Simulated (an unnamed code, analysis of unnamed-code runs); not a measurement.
# Migration in AlGaN2 (P3m1): V_Ga hop (3.1 Å), charge −3, part 3 of 5

Wanted: path and barrier of a jump of Ga in AlGaN2 (P3m1) at charge −3. The case: V_Ga hop (3.1 Å), in a cell of 72 host atoms with 1 Ga taken out.

unnamed code; plane-wave PAW DFT, PBEsol; nudged elastic band between two relaxed defect structures at fixed charge in a uniform background.

So far: Set-up; Relaxation of the start point, charge −3; Relaxation of the end point, charge −3.

## (4) Nudged elastic band, charge −3

5 movable images are laid between the ends on a pair-potential path, which keeps atoms from colliding in the first guess. Each image feels the true force across the path and a spring force along it. The highest image is set to climb to the top of the path.

This step: plane-wave PAW DFT, PBEsol; nudged elastic band between two relaxed defect structures at fixed charge in a uniform background.

Input file qm3.neb/input.yaml:

```yaml
crystal:
  lattice:
    - [9.44005648, 0.0, 0.0]
    - [-4.72002824, 8.17532872, 0.0]
    - [0.0, 0.0, 10.19263602]
  atoms:
    - { symbol: Al, position: [0.00034688, -0.00033346, 0.50174625] }
    - { symbol: Ga, position: [0.2217819, 0.11156997, 0.24834646] }
    - { symbol: "N", position: [0.22214898, 0.10936897, 0.05767429] }
    - { symbol: "N", position: [-0.00038545, 0.00029233, 0.31447758] }
    - { symbol: Al, position: [0.00064193, -0.00068596, 0.99567592] }
    - { symbol: Ga, position: [0.22782528, 0.11913134, 0.75022226] }
    - { symbol: "N", position: [0.22219738, 0.11055436, 0.55571546] }
    - { symbol: "N", position: [0.00113896, -0.00129047, 0.81082675] }
    - { symbol: Al, position: [0.0003394, 0.33386166, 0.5017563] }
    - { symbol: Ga, position: [0.22168689, 0.44417042, 0.24835871] }
    - { symbol: "N", position: [0.22215349, 0.44542985, 0.05772405] }
    - { symbol: "N", position: [-0.00044321, 0.33298381, 0.3144845] }
    - { symbol: Al, position: [0.00075961, 0.33427388, 0.99576649] }
    - { symbol: Ga, position: [0.22760886, 0.44250064, 0.75024074] }
    - { symbol: "N", position: [0.22213465, 0.44460806, 0.55582923] }
    - { symbol: "N", position: [0.00118167, 0.33584184, 0.81082005] }
    - { symbol: Al, position: [-0.00139182, 0.66593757, 0.50116255] }
    - { symbol: Ga, position: [0.22193808, 0.77799128, 0.24861779] }
    - { symbol: "N", position: [0.22242654, 0.77754773, 0.0565469] }
    - { symbol: "N", position: [5.139e-05, 0.66691834, 0.31432557] }
    - { symbol: Al, position: [-0.00069051, 0.66611454, 0.99864704] }
    - { symbol: Ga, position: [0.22185875, 0.77801562, 0.74913465] }
    - { symbol: "N", position: [0.22230204, 0.77771216, 0.55599282] }
    - { symbol: "N", position: [0.00066827, 0.66696175, 0.81333638] }
    - { symbol: Al, position: [0.33405088, 0.0013776, 0.50119338] }
    - { symbol: Ga, position: [0.55596002, 0.11154128, 0.24837712] }
    - { symbol: "N", position: [0.55477413, 0.10923775, 0.05772769] }
    - { symbol: "N", position: [0.33302899, -0.00013828, 0.31437172] }
    - { symbol: Al, position: [0.33383445, 0.000655, 0.99864168] }
    - { symbol: Ga, position: [0.5577537, 0.11901362, 0.75030512] }
    - { symbol: "N", position: [0.55555195, 0.11036718, 0.5558736] }
    - { symbol: "N", position: [0.33285576, -0.00078597, 0.81333246] }
    - { symbol: Al, position: [0.33884623, 0.33619329, 0.5030633] }
    - { symbol: Ga, position: [0.55535868, 0.44459564, 0.25555087] }
    - { symbol: "N", position: [0.55590867, 0.44403144, 0.06263065] }
    - { symbol: "N", position: [0.32886074, 0.3314907, 0.3132709] }
    - { symbol: Al, position: [0.33648901, 0.33494401, 0.99563368] }
    - { symbol: "N", position: [0.55580215, 0.44429229, 0.53745021] }
    - { symbol: "N", position: [0.32027381, 0.32721093, 0.81924921] }
    - { symbol: Al, position: [0.33388123, 0.66613864, 0.50124893] }
    - { symbol: Ga, position: [0.55574295, 0.77829094, 0.24834653] }
    - { symbol: "N", position: [0.55451619, 0.7777965, 0.05770054] }
    - { symbol: "N", position: [0.33282332, 0.66709358, 0.31444514] }
    - { symbol: Al, position: [0.33365743, 0.66628281, 0.99856481] }
    - { symbol: Ga, position: [0.5573779, 0.77229891, 0.75024673] }
    - { symbol: "N", position: [0.55545253, 0.77790796, 0.55582177] }
    - { symbol: "N", position: [0.33243697, 0.66743994, 0.81322248] }
    - { symbol: Al, position: [0.66614958, -0.00031227, 0.50174872] }
    - { symbol: Ga, position: [0.88874101, 0.11120713, 0.24800707] }
    - { symbol: "N", position: [0.88916857, 0.11077199, 0.05535453] }
    - { symbol: "N", position: [0.66697796, 0.00043146, 0.31447193] }
    - { symbol: Al, position: [0.66565602, -0.00078456, 0.99577925] }
    - { symbol: Ga, position: [0.8888513, 0.11101195, 0.7511309] }
    - { symbol: "N", position: [0.88911672, 0.11090942, 0.55662373] }
    - { symbol: "N", position: [0.66397579, -0.00125986, 0.81082977] }
    - { symbol: Al, position: [0.66402882, 0.33599543, 0.50316249] }
    - { symbol: Ga, position: [0.88843608, 0.44395782, 0.24833883] }
    - { symbol: "N", position: [0.89074243, 0.44517895, 0.0576945] }
    - { symbol: "N", position: [0.66856865, 0.33143855, 0.31339297] }
    - { symbol: Al, position: [0.66531512, 0.33460929, 0.99558307] }
    - { symbol: Ga, position: [0.88090271, 0.4421091, 0.75029516] }
[... 2 lines left out ...]
    - { symbol: Al, position: [0.66385488, 0.66121176, 0.50303877] }
    - { symbol: Ga, position: [0.88831574, 0.77812797, 0.24831101] }
[... 2 lines left out ...]
    - { symbol: Al, position: [0.66498881, 0.66344547, 0.99559908] }
    - { symbol: Ga, position: [0.88078079, 0.77203976, 0.75022131] }
[... 2 lines left out ...]
total_charge: -3
basis:
  ecutwfc: 420
  xc_grid: 2
hamiltonian:
  xc: pbesol
kpoints:
  mp_grid: { grid: [1, 1, 1], shift: [0.25, 0.25, 0.25] }
scf:
  occupations: { method: fixed }
  max_iter: 150
output:
  forces: true
neb:
  images: 5
  f_tol: 0.04
  climbing: true
  initial_path: idpp
  max_iterations: 45
  order_check: false
  final_atoms:
    - { symbol: Al, position: [-0.00039415, -0.00033008, 0.50175695] }
    - { symbol: Ga, position: [0.22216418, 0.1112457, 0.24798144] }
[... 2 lines left out ...]
    - { symbol: Al, position: [-0.00093429, -0.00068684, 0.99571474] }
    - { symbol: Ga, position: [0.22228905, 0.11117234, 0.75112609] }
[... 2 lines left out ...]
    - { symbol: Al, position: [-0.00250253, 0.33596234, 0.5030298] }
    - { symbol: Ga, position: [0.22191446, 0.44404202, 0.24830656] }
[... 2 lines left out ...]
    - { symbol: Al, position: [-0.00129368, 0.33468676, 0.99562054] }
    - { symbol: Ga, position: [0.21422395, 0.4422297, 0.75025185] }
[... 2 lines left out ...]
    - { symbol: Al, position: [-0.00272229, 0.66113745, 0.5030372] }
    - { symbol: Ga, position: [0.22174189, 0.77819623, 0.24828449] }
[... 2 lines left out ...]
    - { symbol: Al, position: [-0.00161111, 0.66359273, 0.99559317] }
    - { symbol: Ga, position: [0.21413814, 0.77214981, 0.75019088] }
[... 2 lines left out ...]
    - { symbol: Al, position: [0.33380378, -0.00037021, 0.50175442] }
    - { symbol: Ga, position: [0.55518565, 0.11160824, 0.24830727] }
[... 2 lines left out ...]
    - { symbol: Al, position: [0.33402606, -0.00058481, 0.99564693] }
    - { symbol: Ga, position: [0.56118745, 0.1191964, 0.75018755] }
[... 2 lines left out ...]
    - { symbol: Al, position: [0.33380068, 0.33385177, 0.50174793] }
    - { symbol: Ga, position: [0.55508559, 0.44420778, 0.24833175] }
[... 2 lines left out ...]
    - { symbol: Al, position: [0.33416174, 0.33437668, 0.99570364] }
[... 2 lines left out ...]
    - { symbol: Al, position: [0.33206927, 0.66593645, 0.50112487] }
    - { symbol: Ga, position: [0.55534605, 0.77804973, 0.24856609] }
[... 2 lines left out ...]
    - { symbol: Al, position: [0.33268264, 0.66619763, 0.99857907] }
    - { symbol: Ga, position: [0.55525648, 0.77812874, 0.74905472] }
[... 2 lines left out ...]
    - { symbol: Al, position: [0.66751744, 0.00137738, 0.50112208] }
    - { symbol: Ga, position: [0.8893789, 0.11152589, 0.24832636] }
[... 2 lines left out ...]
    - { symbol: Al, position: [0.66722168, 0.00074034, 0.99857723] }
    - { symbol: Ga, position: [0.89117504, 0.11917264, 0.75025841] }
[... 2 lines left out ...]
    - { symbol: Al, position: [0.6723163, 0.33617675, 0.50307759] }
    - { symbol: Ga, position: [0.88874565, 0.44462912, 0.25545998] }
    - { symbol: "N", position: [0.88932004, 0.44412138, 0.06246605] }
    - { symbol: "N", position: [0.66231099, 0.33155157, 0.3132217] }
    - { symbol: Al, position: [0.66982015, 0.33503537, 0.99557932] }
    - { symbol: Ga, position: [0.56102787, 0.44266678, 0.75019921] }
    - { symbol: "N", position: [0.88927158, 0.44421141, 0.53752303] }
    - { symbol: "N", position: [0.65353824, 0.32727327, 0.81918222] }
    - { symbol: Al, position: [0.66733617, 0.66613542, 0.50117119] }
    - { symbol: Ga, position: [0.88915907, 0.7783372, 0.24833283] }
    - { symbol: "N", position: [0.88795091, 0.7778934, 0.05768523] }
    - { symbol: "N", position: [0.66622328, 0.66713778, 0.31438108] }
    - { symbol: Al, position: [0.6670533, 0.66639719, 0.99853607] }
    - { symbol: Ga, position: [0.8908028, 0.77243615, 0.75019542] }
    - { symbol: "N", position: [0.88892423, 0.77787585, 0.55577303] }
    - { symbol: "N", position: [0.66584197, 0.66761764, 0.81318528] }
```

Launch:

```
> dft run input.yaml --threads 4 --pin off --max-ram 14131MiB --backend cpu --events-out ev --progress --plain --runs-dir out
```

Numbers of over 12 decimals in the logs are rounded to 6 here.

What it wrote:

```text
[...]
Warning: neb: disabling space-group detection — the band's intermediate images generally break the endpoint symmetry, so the full k-mesh is solved, and no spatial operation symmetrises the density, except that a semilocal band can use its path's symmetry [...]
[...]
parallel-image band execution: 4 concurrent image workers
NEB image 0
Crystal: 71 atoms, lattice volume = 786.622 Å³
Basis set: ecut = 420 eV, 15335 PW (Γ), exchange–correlation on 128×128×144 points (8 copies of the dense FFT grid, shifted against one another)
Bands: 300, of which v1, the nominal top of the filled ones, is band 229 counted from 1 (228 counted from 0)
Symmetry: 1 space group operations
k-points: 1
[...]
SCF iter   1: F=—  HF=-86744.128658 eV  |F-HF|=—  |Δ(HF+E_count)|=         —  Δρ=3.02e-2  dr2=6.17e0  ethr=1.77e-3  ⟨swp⟩=5.0  Hψ=994  notcnv=0  defer=68
[...]
SCF iter  11: F=-86741.900146 eV  HF=-86741.900146 eV  |F-HF|=1.22e-8  |Δ(HF+E_count)|=   8.66e-8  Δρ=1.87e-6  dr2=3.10e-8  ethr=2.18e-11  ⟨swp⟩=4.0  Hψ=920  notcnv=0
SCF 1 converged in 11 iterations: F = -86741.900146 eV  dr2 = 3.10e-8
[...]
NSCF: frozen V_eff on 1 k-points
NEB image 6
SCF iter   1: F=—  HF=-86744.128807 eV  |F-HF|=—  |Δ(HF+E_count)|=         —  Δρ=3.02e-2  dr2=6.17e0  ethr=1.77e-3  ⟨swp⟩=5.0  Hψ=994  notcnv=0  defer=68
[...]
SCF iter  11: F=-86741.900188 eV  HF=-86741.900188 eV  |F-HF|=1.31e-8  |Δ(HF+E_count)|=   8.65e-8  Δρ=1.89e-6  dr2=3.15e-8  ethr=2.18e-11  ⟨swp⟩=4.0  Hψ=964  notcnv=0
SCF 2 converged in 11 iterations: F = -86741.900188 eV  dr2 = 3.15e-8
[...]
NEB end point (image 0): max|allowed force component| = 1.734e-2 eV/Å (the criterion of neb.relax_end_points is 1.000e-2)
NEB end point (image 6): max|allowed force component| = 8.871e-3 eV/Å (the criterion of neb.relax_end_points is 1.000e-2)
NEB image 1
SCF iter   1: F=—  HF=-86742.786948 eV  |F-HF|=—  |Δ(HF+E_count)|=         —  Δρ=3.02e-2  dr2=6.11e0  ethr=1.77e-3  ⟨swp⟩=5.0  Hψ=989  notcnv=0  defer=69
[...]
SCF iter  11: F=-86740.579391 eV  HF=-86740.579391 eV  |F-HF|=1.22e-8  |Δ(HF+E_count)|=   6.93e-8  Δρ=1.70e-6  dr2=2.54e-8  ethr=2.18e-11  ⟨swp⟩=4.0  Hψ=812  notcnv=0
SCF 3 converged in 11 iterations: F = -86740.579391 eV  dr2 = 2.54e-8
NEB image 2
SCF iter   1: F=—  HF=-86740.840162 eV  |F-HF|=—  |Δ(HF+E_count)|=         —  Δρ=3.02e-2  dr2=6.17e0  ethr=1.77e-3  ⟨swp⟩=5.0  Hψ=989  notcnv=0  defer=68
[...]
SCF iter  11: F=-86738.622842 eV  HF=-86738.622842 eV  |F-HF|=2.84e-8  |Δ(HF+E_count)|=   5.67e-8  Δρ=2.21e-6  dr2=4.37e-8  ethr=2.18e-11  ⟨swp⟩=4.0  Hψ=821  notcnv=0
SCF 4 converged in 11 iterations: F = -86738.622842 eV  dr2 = 4.37e-8
NEB image 3
SCF iter   1: F=—  HF=-86740.013820 eV  |F-HF|=—  |Δ(HF+E_count)|=         —  Δρ=3.03e-2  dr2=6.22e0  ethr=1.77e-3  ⟨swp⟩=5.0  Hψ=989  notcnv=0  defer=68
[...]
SCF iter  10: F=-86737.778278 eV  HF=-86737.778278 eV  |F-HF|=1.24e-8  |Δ(HF+E_count)|=   6.18e-7  Δρ=3.17e-6  dr2=8.70e-8  ethr=2.18e-11  ⟨swp⟩=3.0  Hψ=1192  notcnv=0
SCF 5 converged in 10 iterations: F = -86737.778278 eV  dr2 = 8.70e-8
NEB image 4
SCF iter   1: F=—  HF=-86740.817411 eV  |F-HF|=—  |Δ(HF+E_count)|=         —  Δρ=3.02e-2  dr2=6.14e0  ethr=1.77e-3  ⟨swp⟩=5.0  Hψ=989  notcnv=0  defer=69
[...]
SCF iter  11: F=-86738.607626 eV  HF=-86738.607626 eV  |F-HF|=2.83e-8  |Δ(HF+E_count)|=   5.74e-8  Δρ=2.21e-6  dr2=4.36e-8  ethr=2.18e-11  ⟨swp⟩=4.0  Hψ=959  notcnv=0
SCF 6 converged in 11 iterations: F = -86738.607626 eV  dr2 = 4.36e-8
NEB image 5
SCF iter   1: F=—  HF=-86742.766001 eV  |F-HF|=—  |Δ(HF+E_count)|=         —  Δρ=3.02e-2  dr2=6.10e0  ethr=1.77e-3  ⟨swp⟩=5.0  Hψ=989  notcnv=0  defer=69
[...]
SCF iter  11: F=-86740.562040 eV  HF=-86740.562040 eV  |F-HF|=1.25e-8  |Δ(HF+E_count)|=   6.91e-8  Δρ=1.72e-6  dr2=2.61e-8  ethr=2.18e-11  ⟨swp⟩=4.0  Hψ=820  notcnv=0
SCF 7 converged in 11 iterations: F = -86740.562040 eV  dr2 = 2.61e-8
NEB iter   1: max|band force component| = 6.845e0 eV/Å  barrier→ = 4.1219 eV  barrier← = 4.1219 eV  Δτ_max = 0.1922 Å  (76 SCF iters)
[...]
NEB iter   2: max|band force component| = 3.072e0 eV/Å  barrier→ = 2.5945 eV  barrier← = 2.5946 eV  Δτ_max = 0.1695 Å  (44 SCF iters)
[...]
NEB iter   3: max|band force component| = 9.166e-1 eV/Å  barrier→ = 2.1147 eV  barrier← = 2.1148 eV  Δτ_max = 0.0927 Å  (45 SCF iters)
[...]
NEB iter   4: max|band force component| = 8.835e-1 eV/Å  barrier→ = 2.1115 eV  barrier← = 2.1116 eV  Δτ_max = 0.0379 Å  (40 SCF iters)
[...]
NEB iter   5: max|band force component| = 1.326e-1 eV/Å  barrier→ = 2.0703 eV  barrier← = 2.0703 eV  CI = image 3  Δτ_max = 0.0222 Å  (38 SCF iters)
[...]
NEB iter   6: max|band force component| = 5.060e-2 eV/Å  barrier→ = 2.0693 eV  barrier← = 2.0694 eV  CI = image 3  Δτ_max = 0.0115 Å  (30 SCF iters)
[...]
NEB iter   7: max|band force component| = 3.386e-2 eV/Å  barrier→ = 2.0688 eV  barrier← = 2.0689 eV  CI = image 3  Δτ_max = 0.0000 Å  (28 SCF iters)
SCF converged after 6 iterations
Free energy (F): -86739.831306 eV
[...]
Internal energy: -86739.831306 eV  (E = F + TS)
E sigma→0 (E₀):  -86739.831306 eV
Fermi energy:    9.487812 eV
[...]
--- Forces (eV/Å), atoms counted from 1 ---
  atom   1  Al    -0.00076299    -0.00635021     0.00223960
  atom   2  Ga    -0.00041598    -0.00158566    -0.00052563
  [... 21 atoms left out ...]
  atom  24  N      0.01147108     0.01677320     0.00976157
  [... 5 atoms left out ...]
  atom  30  Ga    -0.00027067    -0.00017362    -0.00410962
  [... 7 atoms left out ...]
  atom  38  N      0.00784248     0.00636238     0.01564744
  [... 17 atoms left out ...]
  atom  56  Al     0.00709052    -0.00724227    -0.01494752
  [... 3 atoms left out ...]
  atom  60  Al     0.00143441    -0.00570115    -0.00519623
  atom  61  Ga    -0.01022465    -0.00930850    -0.03382436
  atom  62  N     -0.00349769    -0.00020562     0.00220792
  atom  63  N      0.00050683    -0.00289032     0.02612322
  [... 5 atoms left out ...]
  atom  69  Ga     0.01119660    -0.01282904     0.00932673
  [... 1 atom left out ...]
  atom  71  N     -0.00890732     0.00669523     0.00426645
  max |Σ_I F_I| component: 8.87e-5 eV/Å
--- Band table (eV) ---
[...]
this run last wrote the band of iteration 7 to <dir>
--- NEB band (7 images, 7 band iterations, 301 SCF iterations) ---
  forward barrier  = 2.068840 eV
  backward barrier = 2.068882 eV
  climbing image's point = of an order that was not read
  energies are F+E_penalty+E_count in eV, relative to image 0
  image     s (Å)  Δ vs image 0  max|band force component| (eV/Å)
      0    0.0000      0.000000                                 —
      1    0.6043      0.585971                          5.575e-3
      2    1.2087      1.680381                          2.173e-2
  *   3    1.8132      2.068840                          3.386e-2
      4    2.4247      1.686117                          1.789e-2
      5    3.0363      0.604784                          7.414e-3
      6    3.6478     -0.000042                                 —
  climbing-image geometry (image 3):
  cell:  # Å, volume = 786.6224 Å³
    - [9.44005648, 0.0, 0.0]
    - [-4.72002824, 8.17532872, 0.0]
    - [0.0, 0.0, 10.19263602]
  atoms:
    - { symbol: Al, position: [0.004529, 0.008430, 0.500526] }
    - { symbol: Ga, position: [0.225597, 0.115186, 0.250194] }
    - { symbol: N, position: [0.225284, 0.111597, 0.058650] }
    - { symbol: N, position: [0.002017, 0.004140, 0.313716] }
    - { symbol: Al, position: [0.002898, 0.005163, 0.999561] }
    - { symbol: Ga, position: [0.235396, 0.124723, 0.752869] }
    - { symbol: N, position: [0.225975, 0.113404, 0.557553] }
    - { symbol: N, position: [0.008580, 0.016522, 0.815382] }
    - { symbol: Al, position: [-0.004119, 0.340112, 0.511633] }
    - { symbol: Ga, position: [0.221049, 0.442599, 0.251841] }
    - { symbol: N, position: [0.221807, 0.442824, 0.060521] }
    - { symbol: N, position: [-0.000620, 0.335389, 0.319907] }
    - { symbol: Al, position: [-0.001424, 0.335268, 0.993121] }
    - { symbol: Ga, position: [0.218023, 0.436987, 0.754120] }
    - { symbol: N, position: [0.222840, 0.445005, 0.557621] }
    - { symbol: N, position: [0.001656, 0.337088, 0.814962] }
    - { symbol: Al, position: [-0.003763, 0.665712, 0.500799] }
    - { symbol: Ga, position: [0.219368, 0.775778, 0.246666] }
    - { symbol: N, position: [0.217981, 0.772981, 0.054209] }
    - { symbol: N, position: [-0.000911, 0.668847, 0.313319] }
    - { symbol: Al, position: [-0.006777, 0.661425, 0.992950] }
    - { symbol: Ga, position: [0.206027, 0.762105, 0.748814] }
    - { symbol: N, position: [0.219460, 0.774274, 0.555498] }
    - { symbol: N, position: [-0.017473, 0.665157, 0.808617] }
    - { symbol: Al, position: [0.331131, -0.002547, 0.501972] }
    - { symbol: Ga, position: [0.552311, 0.104988, 0.248062] }
    - { symbol: N, position: [0.551004, 0.101143, 0.058527] }
    - { symbol: N, position: [0.330687, -0.002818, 0.314791] }
    - { symbol: Al, position: [0.330807, -0.003690, 0.996497] }
    - { symbol: Ga, position: [0.551436, 0.102698, 0.749108] }
    - { symbol: N, position: [0.553449, 0.106094, 0.554552] }
    - { symbol: N, position: [0.324415, -0.011980, 0.811378] }
    - { symbol: Al, position: [0.344801, 0.340463, 0.511717] }
    - { symbol: Ga, position: [0.555741, 0.445163, 0.250091] }
    - { symbol: N, position: [0.557212, 0.444072, 0.060100] }
    - { symbol: N, position: [0.335520, 0.335478, 0.319956] }
    - { symbol: Al, position: [0.337352, 0.335634, 0.993013] }
    - { symbol: N, position: [0.570833, 0.448508, 0.552657] }
    - { symbol: N, position: [0.334443, 0.337285, 0.814976] }
    - { symbol: Al, position: [0.332422, 0.664830, 0.501163] }
    - { symbol: Ga, position: [0.555788, 0.775909, 0.246707] }
    - { symbol: N, position: [0.555426, 0.773053, 0.054300] }
    - { symbol: N, position: [0.333576, 0.667848, 0.313697] }
    - { symbol: Al, position: [0.331268, 0.662589, 0.998414] }
    - { symbol: Ga, position: [0.555148, 0.761830, 0.748917] }
    - { symbol: N, position: [0.555276, 0.774353, 0.555584] }
    - { symbol: N, position: [0.331919, 0.664846, 0.813388] }
    - { symbol: Al, position: [0.666698, -0.002527, 0.502034] }
    - { symbol: Ga, position: [0.889255, 0.115025, 0.250248] }
[...]
- { symbol: Al, position: [0.665828, -0.003788, 0.996500] }
    - { symbol: Ga, position: [0.889539, 0.124255, 0.752992] }
[...]
- { symbol: Al, position: [0.664492, 0.328827, 0.493250] }
    - { symbol: Ga, position: [0.888745, 0.444950, 0.249910] }
    - { symbol: N, position: [0.887478, 0.443693, 0.059792] }
    - { symbol: N, position: [0.663377, 0.327422, 0.307843] }
    - { symbol: Al, position: [0.663307, 0.326763, 1.001328] }
    - { symbol: Ga, position: [0.745369, 0.488683, 0.729934] }
    - { symbol: N, position: [0.878418, 0.447968, 0.552950] }
    - { symbol: N, position: [0.649689, 0.304404, 0.826947] }
    - { symbol: Al, position: [0.669683, 0.665999, 0.500965] }
    - { symbol: Ga, position: [0.890322, 0.781350, 0.247016] }
    - { symbol: N, position: [0.890459, 0.780191, 0.056115] }
    - { symbol: N, position: [0.669149, 0.669102, 0.313489] }
    - { symbol: Al, position: [0.668092, 0.661564, 0.992849] }
    - { symbol: Ga, position: [0.901863, 0.804924, 0.749497] }
    - { symbol: N, position: [0.893890, 0.786778, 0.554896] }
    - { symbol: N, position: [0.681598, 0.665450, 0.808776] }
```

Run time: 12 min. Hardware: 4 threads of Arm Neoverse V2, shared host; peak memory 4.9 GiB; 31 min of CPU time.

The column dr2 measures how far the density is from self-consistency, as an energy; F and HF (Harris–Foulkes) agree once it is small.

The path, image by image:

```csv
image,path (Å),energy (eV),"Ga61: x, y, z (Å)"
0,0.000,0.0000,"6.229, 3.614, 7.647"
1,0.604,0.5860,"5.824, 3.721, 7.580"
2,1.209,1.6804,"5.296, 3.893, 7.473"
3,1.813,2.0688,"4.730, 3.995, 7.440"
4,2.425,1.6861,"4.154, 3.907, 7.474"
5,3.036,0.6048,"3.618, 3.733, 7.578"
6,3.648,0.0000,"3.207, 3.619, 7.647"
```

This step gave:

| Item | Value |
| --- | --- |
| free energy | -86739.8313 eV |
| barrier forward | 2.069 eV |
| barrier backward | 2.069 eV |
| end less start | -4.19e-5 eV |
| hop length | 3.022 Å |

Track of the atom that was set to move:

```csv
image,x (Å),y (Å),z (Å),nearest neighbour,distance (Å)
0,6.229,3.614,7.647,N,1.845
1,5.824,3.721,7.58,N,1.813
2,5.296,3.893,7.473,N,1.788
3,4.73,3.995,7.44,N,1.802
4,4.154,3.907,7.474,N,1.786
5,3.618,3.733,7.578,N,1.808
6,3.207,3.619,7.647,N,1.843
```

The band met its tolerance of 0.04 eV/Å after 7 iterations, with image 3 on top (the start counts as 0). Ga61, which moves farthest between the ends, has 4 N at 1.84 to 1.98 Å nearest at the start and 1 N at 1.80 Å at the top.

(Part 3 of 5 ends here.)

[Logs are printed without paths, hosts, clocks, repeated set-up lines and the standing remarks that a program may print on its own settings, such as how far it seeks lower states.]

[Hosts, paths, dates, database ids (printed as entryN), source tags and the programs' standing remarks are cut or masked in the printed files.]
